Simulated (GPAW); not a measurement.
# GeBi3: what the settings do to the optical spectrum

How far do the settings move the optical read-outs of GeBi3?

Program: GPAW 26.7.0. Level of theory: DFT, PBE, plane-wave PAW (GPAW data sets), scalar-relativistic, RPA, optical limit. Results are calculated unless marked as measured.

### 1. The starting structure

Symmetry: Fm-3m, No. 225, cubic system. Conventional cell: a = 7.734 Å, b = 7.734 Å, c = 7.734 Å, α = 90.00°, β = 90.00°, γ = 90.00°. Nearest to Bi lie 8 Bi at 3.35 Å. Nearest to Bi lie 4 Ge at 3.35 Å and 4 Bi at 3.35 Å. Nearest to Ge lie 8 Bi at 3.35 Å. Farther neighbours are not listed.

Coordinates:

```
Bi Ge
1.0
     0.00000    3.86682    3.86682
     3.86682    0.00000    3.86682
     3.86682    3.86682    0.00000
Bi Ge
3 1
Cartesian
  3.8668 3.8668 3.8668
  5.8002 5.8002 5.8002
  1.9334 1.9334 1.9334
  0.0000 0.0000 0.0000
```

### 2. Ground state

First the ground state: is it a metal or has it a gap?

This step: DFT, PBE, plane-wave PAW (GPAW data sets), scalar-relativistic, ground state (GPAW 26.7.0).

The input, gs.py:

```python
from ase import Atoms
from ase.dft.bandgap import bandgap
from gpaw import GPAW, PW, FermiDirac

atoms = Atoms(['Bi', 'Bi', 'Bi', 'Ge'],
              cell=[[0.000000000000, 3.866821000000, 3.866821000000],
                    [3.866821000000, 0.000000000000, 3.866821000000],
                    [3.866821000000, 3.866821000000, 0.000000000000]],
              scaled_positions=[[0.500000000000, 0.500000000000, 0.500000000000],
                                [0.750000000000, 0.750000000000, 0.750000000000],
                                [0.250000000000, 0.250000000000, 0.250000000000],
                                [0.000000000000, 0.000000000000, 0.000000000000]],
              pbc=[True, True, True])
atoms.calc = GPAW(mode=PW(450), xc='PBE', kpts={'size': (5, 5, 5), 'gamma': True},
                  occupations=FermiDirac(0.05), maxiter=150, txt='gs.txt')
print('energy (eV)', atoms.get_potential_energy())
print('Fermi level (eV)', atoms.calc.get_fermi_level())
print('valence electrons', atoms.calc.get_number_of_electrons())
print('gap (eV)', bandgap(atoms.calc, output=None)[0])
print('direct gap (eV)', bandgap(atoms.calc, direct=True, output=None)[0])
atoms.calc.write('gs.gpw')
```

The run is started by

```bash
$ OMP_NUM_THREADS=1 python gs.py
```

Numbers of over 12 decimals in the logs are rounded to 6 here.

Output:

```text
__  _  _
 | _ |_)|_||  |
 |__||  | ||/\| - 26.7.0

Versions:
  Python: 3.12.14
  ASE:    3.29.0
  Numpy:  2.5.5
  Scipy:  1.18.1
  Libxc:  7.0.0

Input parameters:
  mode=PW(ecut=450.000000),
  kpts=MonkhorstPack(size=(5, 5, 5), gamma=True),
  maxiter=150,
  occupations=Occupations(name='fermi-dirac', width=0.05, fixmagmom=False),
  xc=XC(name='PBE')

Diagonalizing LCAO Hamiltonian
Converting LCAO to pw mode

[...]
| band index |      eig [eV] | occ [0-2] |
|          0 |       -15.892 |     2.000 |
|        ... |               |           |
|         20 |         5.036 |     2.000 |
|         21 |         5.036 |     2.000 |
[...]
|         29 |        11.093 |     0.000 |
|         30 |        12.993 |     0.000 |

No gap
No difference between direct/indirect transitions

--- standard output ---
energy (eV) -17.629366
Fermi level (eV) 7.688020
valence electrons 49.0
gap (eV) 0.0
direct gap (eV) 0.0
[key lines of the parts left out:]
Converged in 9 steps
Free energy:     -17.642199
dipole moment: (-25.368546, -25.368546, -25.368546)  # |e|*Ang
```

Run time: 18 s. Hardware: 1 thread of Arm Neoverse V1, shared host; peak memory 0.17 GiB.

Read-outs, printed or worked out from the files:

```
energy       : -17.63 eV
Fermi energy : 7.688 eV
electrons    : 49
```

There are states at the Fermi level within the smearing, so the occupations stay smeared and the carriers get a Drude term.

### 3. Bands for the response

The response needs many more empty bands than the density does.

This step: DFT, PBE, plane-wave PAW (GPAW data sets), scalar-relativistic, bands at fixed density (GPAW 26.7.0).

The input, nscf.py:

```python
from ase.dft.bandgap import bandgap
from gpaw import GPAW, FermiDirac

calc = GPAW('gs.gpw').fixed_density(kpts={'size': (8, 8, 8), 'gamma': True}, nbands=85, convergence={'bands': 79},
                                    occupations=FermiDirac(0.05), txt='nscf.txt')
print('gap (eV)', bandgap(calc, output=None)[0])
print('direct gap (eV)', bandgap(calc, direct=True, output=None)[0])
print('top band over the Fermi level (eV)', min(calc.get_eigenvalues(kpt=k)[78] for k in range(len(calc.get_ibz_k_points()))) - calc.get_fermi_level())
calc.write('full.gpw', mode='all')
```

The run is started by

```bash
$ OMP_NUM_THREADS=1 python nscf.py
```

Output:

```text
Diagonalizing LCAO Hamiltonian
Converting LCAO to pw mode
convergence criteria:
- Maximum integral of absolute [eigenst]ate change: 4e-08 eV^2 / valence electron
maximum number of iterations: 150

SCF iterations
|iter     |      energy | eigst |  dens |
|iter:   1||             | +3.45 |       |
|iter:   2||             | +2.23 |       |
|iter:   3||             | +1.27 |       |
[...]
|iter:  15||             | -6.67 |       |
|iter:  16||             | -7.18 |       |
|iter:  17||             | -7.46c|       |
SCF steps: 17
  __  _  _
 | _ |_)|_||  |
 |__||  | ||/\| - 26.7.0

Versions:
  Python: 3.12.14
  ASE:    3.29.0
  Numpy:  2.5.5
  Scipy:  1.18.1
  Libxc:  7.0.0

Input parameters:
  mode=PW(ecut=450.000000),
  convergence={'bands': 79},
  gpts=array([27, 27, 27]),
  kpts=MonkhorstPack(size=(8, 8, 8), gamma=True),
  maxiter=150,
  nbands=85,
  occupations=Occupations(name='fermi-dirac', width=0.05, fixmagmom=False),
  parallel={},
  xc=XC(name='PBE')

--- standard output ---
gap (eV) 0.0
direct gap (eV) 0.0
top band over the Fermi level (eV) 27.524846
```

Run time: 3.6 min. Hardware: 1 thread; peak memory 0.29 GiB.

### 4. Dielectric function, RPA

Local fields let the induced charge screen the field inside the cell, which as a rule lowers ε, most along directions where the density is uneven.

This step: DFT, PBE, plane-wave PAW (GPAW data sets), scalar-relativistic, RPA, optical limit (GPAW 26.7.0).

The input, df.py:

```python
from gpaw.response.df import DielectricFunction

df = DielectricFunction('full.gpw', frequencies={'type': 'nonlinear', 'domega0': 0.03, 'omega2': 8},
                        ecut=50,
                        eta=0.1,
                        nbands=79,
                        rate=0.05,
                        txt='df.txt')
for direction in ['x']:
    df.get_dielectric_function(xc='RPA', direction=direction, filename=f'df_{direction}.csv')
```

The run is started by

```bash
$ OMP_NUM_THREADS=1 python df.py
```

Output:

```text
Using integrator: PointIntegrator
NonLinearFrequencyDescriptor(from 0.000 to 54.352 eV, 476 points)
Nonperiodic BCs:  [False False False]
Using integrator: PointIntegrator
NonLinearFrequencyDescriptor(from 0.000 to 54.352 eV, 476 points)
Nonperiodic BCs:  [False False False]
Using integrator: PointIntegrator

Calculating chi0 body with:
    Ground state adapter containing:
    Number of spins: 1
    Number of kpoints: 512
    Number of irreducible kpoints: 29
    Number of completely occupied states: 21
    Number of partially occupied states: 28

[...]
Integral kind: spectral function wings

Calculating drude chi0 with:
    Number of frequency points:476
    Plasma frequency decay rate: 0.05 eV

    Ground state adapter containing:
    Number of spins: 1
    Number of kpoints: 512
    Number of irreducible kpoints: 29
    Number of completely occupied states: 21
    Number of partially occupied states: 28

Symmetries of q_c:
    Direct symmetries (Uq -> q): 48
    Indirect symmetries (TUq -> q): 0
In total 48 allowed symmetries.

29 groups of equivalent kpoints. 94.3359375% reduction.

Integral kind: intraband
Plasma frequency:
[[13.31+0.j  0.  +0.j  0.  +0.j]
 [ 0.  +0.j 13.31+0.j  0.  -0.j]
 [ 0.  +0.j  0.  -0.j 13.31+0.j]]
```

Elapsed: 46 s, on 1 thread; peak memory 0.42 GiB.

Read-outs, printed or worked out from the files:

```
centre of weight of the strongest loss peak in the window : 18.82 eV
```

Sum at mesh points, not converged in k. The Im ε, E ∥ x by photon energy; read off at these points:

```
photon energy (eV)  Im ε, E ∥ x
                 1         59.8
                 2         20.4
                 3         9.93
                 4         2.18
                 5         5.08
                 6         2.43
                 7         1.67
                 8        0.870
                 9        0.744
                10        0.552
                11        0.546
                12        0.727
                13        0.510
                14        0.589
                15        0.452
                16        0.360
                17        0.191
                18        0.210
                19        0.117
                20       0.0834
                21       0.0907
                22       0.0925
                23       0.0719
                24        0.195
                25        0.274
                26        0.276
                27        0.410
```

### 5. ALDA kernel

ALDA on top of RPA lets exchange and correlation respond too.

This step: DFT, PBE, plane-wave PAW (GPAW data sets), scalar-relativistic, linear-response TDDFT with the ALDA kernel, optical limit (GPAW 26.7.0).

df.py, as its differences from that of step 4:

```diff
@@ -9,2 +9,2 @@
 for direction in ['x']:
-    df.get_dielectric_function(xc='RPA', direction=direction, filename=f'df_{direction}.csv')
+    df.get_dielectric_function(xc='ALDA', direction=direction, filename=f'df_{direction}.csv')
```

The run is started by

```bash
$ OMP_NUM_THREADS=1 python df.py
```

Output:

```text
Using integrator: PointIntegrator
NonLinearFrequencyDescriptor(from 0.000 to 54.352 eV, 476 points)
Nonperiodic BCs:  [False False False]
Using integrator: PointIntegrator
NonLinearFrequencyDescriptor(from 0.000 to 54.352 eV, 476 points)
Nonperiodic BCs:  [False False False]
Using integrator: PointIntegrator

Calculating chi0 body with:
    Ground state adapter containing:
    Number of spins: 1
    Number of kpoints: 512
    Number of irreducible kpoints: 29
    Number of completely occupied states: 21
    Number of partially occupied states: 28

[...]
Integral kind: spectral function wings

Calculating drude chi0 with:
    Number of frequency points:476
    Plasma frequency decay rate: 0.05 eV

    Ground state adapter containing:
    Number of spins: 1
    Number of kpoints: 512
    Number of irreducible kpoints: 29
    Number of completely occupied states: 21
    Number of partially occupied states: 28

Symmetries of q_c:
    Direct symmetries (Uq -> q): 48
    Indirect symmetries (TUq -> q): 0
In total 48 allowed symmetries.

29 groups of equivalent kpoints. 94.3359375% reduction.

Integral kind: intraband
Plasma frequency:
[[13.31+0.j  0.  +0.j  0.  +0.j]
 [ 0.  +0.j 13.31+0.j  0.  -0.j]
 [ 0.  +0.j  0.  -0.j 13.31+0.j]]
```

Wall time 54 s (1 thread); peak memory 1.2 GiB.

The runs together. The Im ε by photon energy; read off at these points:

```
photon energy (eV)  base run  ALDA kernel
                 1      59.8         59.8
                 2      20.4         20.6
                 3      9.93         10.1
                 4      2.18         2.23
                 5      5.08         5.29
                 6      2.43         2.43
                 7      1.67         1.73
                 8     0.870        0.898
                 9     0.744        0.761
                10     0.552        0.583
                11     0.546        0.598
                12     0.727        0.773
                13     0.510        0.523
                14     0.589        0.600
                15     0.452        0.429
                16     0.360        0.340
                17     0.191        0.181
                18     0.210        0.204
                19     0.117        0.114
                20    0.0834       0.0860
                21    0.0907       0.0921
                22    0.0925       0.0997
                23    0.0719       0.0708
                24     0.195        0.207
                25     0.274        0.296
                26     0.276        0.303
                27     0.410        0.461
```

The centre of weight of the strongest loss peak stays at 18.8 eV, at about the same cost with the bands' step included (this step alone took 54 s, against 46 s).

### 6. Local-field cutoff, 15 eV

Local fields come from the short-wavelength part of the response; the cutoff sets how many plane waves describe it.

This step: DFT, PBE, plane-wave PAW (GPAW data sets), scalar-relativistic, RPA, optical limit (GPAW 26.7.0).

The input, df.py:

```python
from gpaw.response.df import DielectricFunction

df = DielectricFunction('full.gpw', frequencies={'type': 'nonlinear', 'domega0': 0.03, 'omega2': 8},
                        ecut=15,
                        eta=0.1,
                        nbands=79,
                        rate=0.05,
                        txt='df.txt')
for direction in ['x']:
    df.get_dielectric_function(xc='RPA', direction=direction, filename=f'df_{direction}.csv')
```

The run is started by

```bash
$ OMP_NUM_THREADS=1 python df.py
```

Output:

```text
Using integrator: PointIntegrator
NonLinearFrequencyDescriptor(from 0.000 to 54.352 eV, 476 points)
Nonperiodic BCs:  [False False False]
Using integrator: PointIntegrator
NonLinearFrequencyDescriptor(from 0.000 to 54.352 eV, 476 points)
Nonperiodic BCs:  [False False False]
Using integrator: PointIntegrator

Calculating chi0 body with:
    Ground state adapter containing:
    Number of spins: 1
    Number of kpoints: 512
    Number of irreducible kpoints: 29
    Number of completely occupied states: 21
    Number of partially occupied states: 28

[...]
Integral kind: spectral function wings

Calculating drude chi0 with:
    Number of frequency points:476
    Plasma frequency decay rate: 0.05 eV

    Ground state adapter containing:
    Number of spins: 1
    Number of kpoints: 512
    Number of irreducible kpoints: 29
    Number of completely occupied states: 21
    Number of partially occupied states: 28

Symmetries of q_c:
    Direct symmetries (Uq -> q): 48
    Indirect symmetries (TUq -> q): 0
In total 48 allowed symmetries.

29 groups of equivalent kpoints. 94.3359375% reduction.

Integral kind: intraband
Plasma frequency:
[[13.31+0.j  0.  +0.j  0.  +0.j]
 [ 0.  +0.j 13.31+0.j  0.  -0.j]
 [ 0.  +0.j  0.  -0.j 13.31+0.j]]
```

Wall time 43 s (1 thread); peak memory 0.28 GiB.

Numbers from this step:

| Item | Value |
| --- | --- |
| centre of weight of the strongest loss peak in the window | 18.85 eV |

The local-field cutoff is low, so local fields may not be converged.

The runs together. Im ε against photon energy; read off at these points:

```
photon energy (eV)  base run  local-field cutoff, 15 eV
                 1      59.8                       59.6
                 2      20.4                       21.0
                 3      9.93                       10.8
                 4      2.18                       2.31
                 5      5.08                       5.57
                 6      2.43                       2.43
                 7      1.67                       1.82
                 8     0.870                      0.982
                 9     0.744                      0.871
                10     0.552                      0.742
                11     0.546                      0.847
                12     0.727                      0.880
                13     0.510                      0.598
                14     0.589                      0.578
                15     0.452                      0.346
                16     0.360                      0.280
                17     0.191                      0.160
                18     0.210                      0.182
                19     0.117                      0.108
                20    0.0834                     0.0944
                21    0.0907                     0.0991
                22    0.0925                      0.122
                23    0.0719                     0.0910
                24     0.195                      0.247
                25     0.274                      0.311
                26     0.276                      0.319
                27     0.410                      0.402
```

The centre of weight of the strongest loss peak hardly moves (18.82 to 18.85 eV), at about the same cost with the bands' step included (this step alone took 43 s, against 46 s).

### 7. Runs side by side

Times include the step that made the bands; memory is that of the last step alone.

Times are for 1 thread of Arm Neoverse V1, shared host. The series side by side:

```
no.                        run  centre of weight of the strongest loss peak in the window (eV)     time  memory (GiB)
  1   dielectric function, RPA                                                           18.82  4.4 min          0.42
  2                ALDA kernel                                                           18.82  4.5 min           1.2
  3  local-field cutoff, 15 eV                                                           18.85  4.3 min          0.28
```

### 8. Outcome

| Property | Result |
| --- | --- |
| centre of weight of the strongest loss peak in the window, first axis | 18.8 eV |

The centre of weight of the loss peak changes by under 1 % in “local-field cutoff, 15 eV” and “ALDA kernel”. The carriers' damping of 0.05 eV is typed, not computed; it shapes the response at the lowest energies. Spin-orbit coupling is left out although heavy atoms are present. The curves end at 27 eV, about where the summed bands run out. GPAW's carrier term has the form −ωp²/(ω + i·rate)², which damps like twice the rate and fails at low energy, so the curves leave the lowest energies out. In the base run the sum runs over mesh points 0.18 Å⁻¹ apart with no interpolation, so peaks are partly noise of the mesh, and the Drude plasma energy, a sum over the Fermi surface, isn't converged.

[Machine, clock and banner lines and Python warnings are left out of the logs.]

[Logs are printed without paths, hosts, clocks, repeated set-up lines and the standing remarks that a program may print on its own settings, such as how far it seeks lower states.]

[Hosts, paths, dates, database ids (printed as entryN), source tags and the programs' standing remarks are cut or masked in the printed files.]
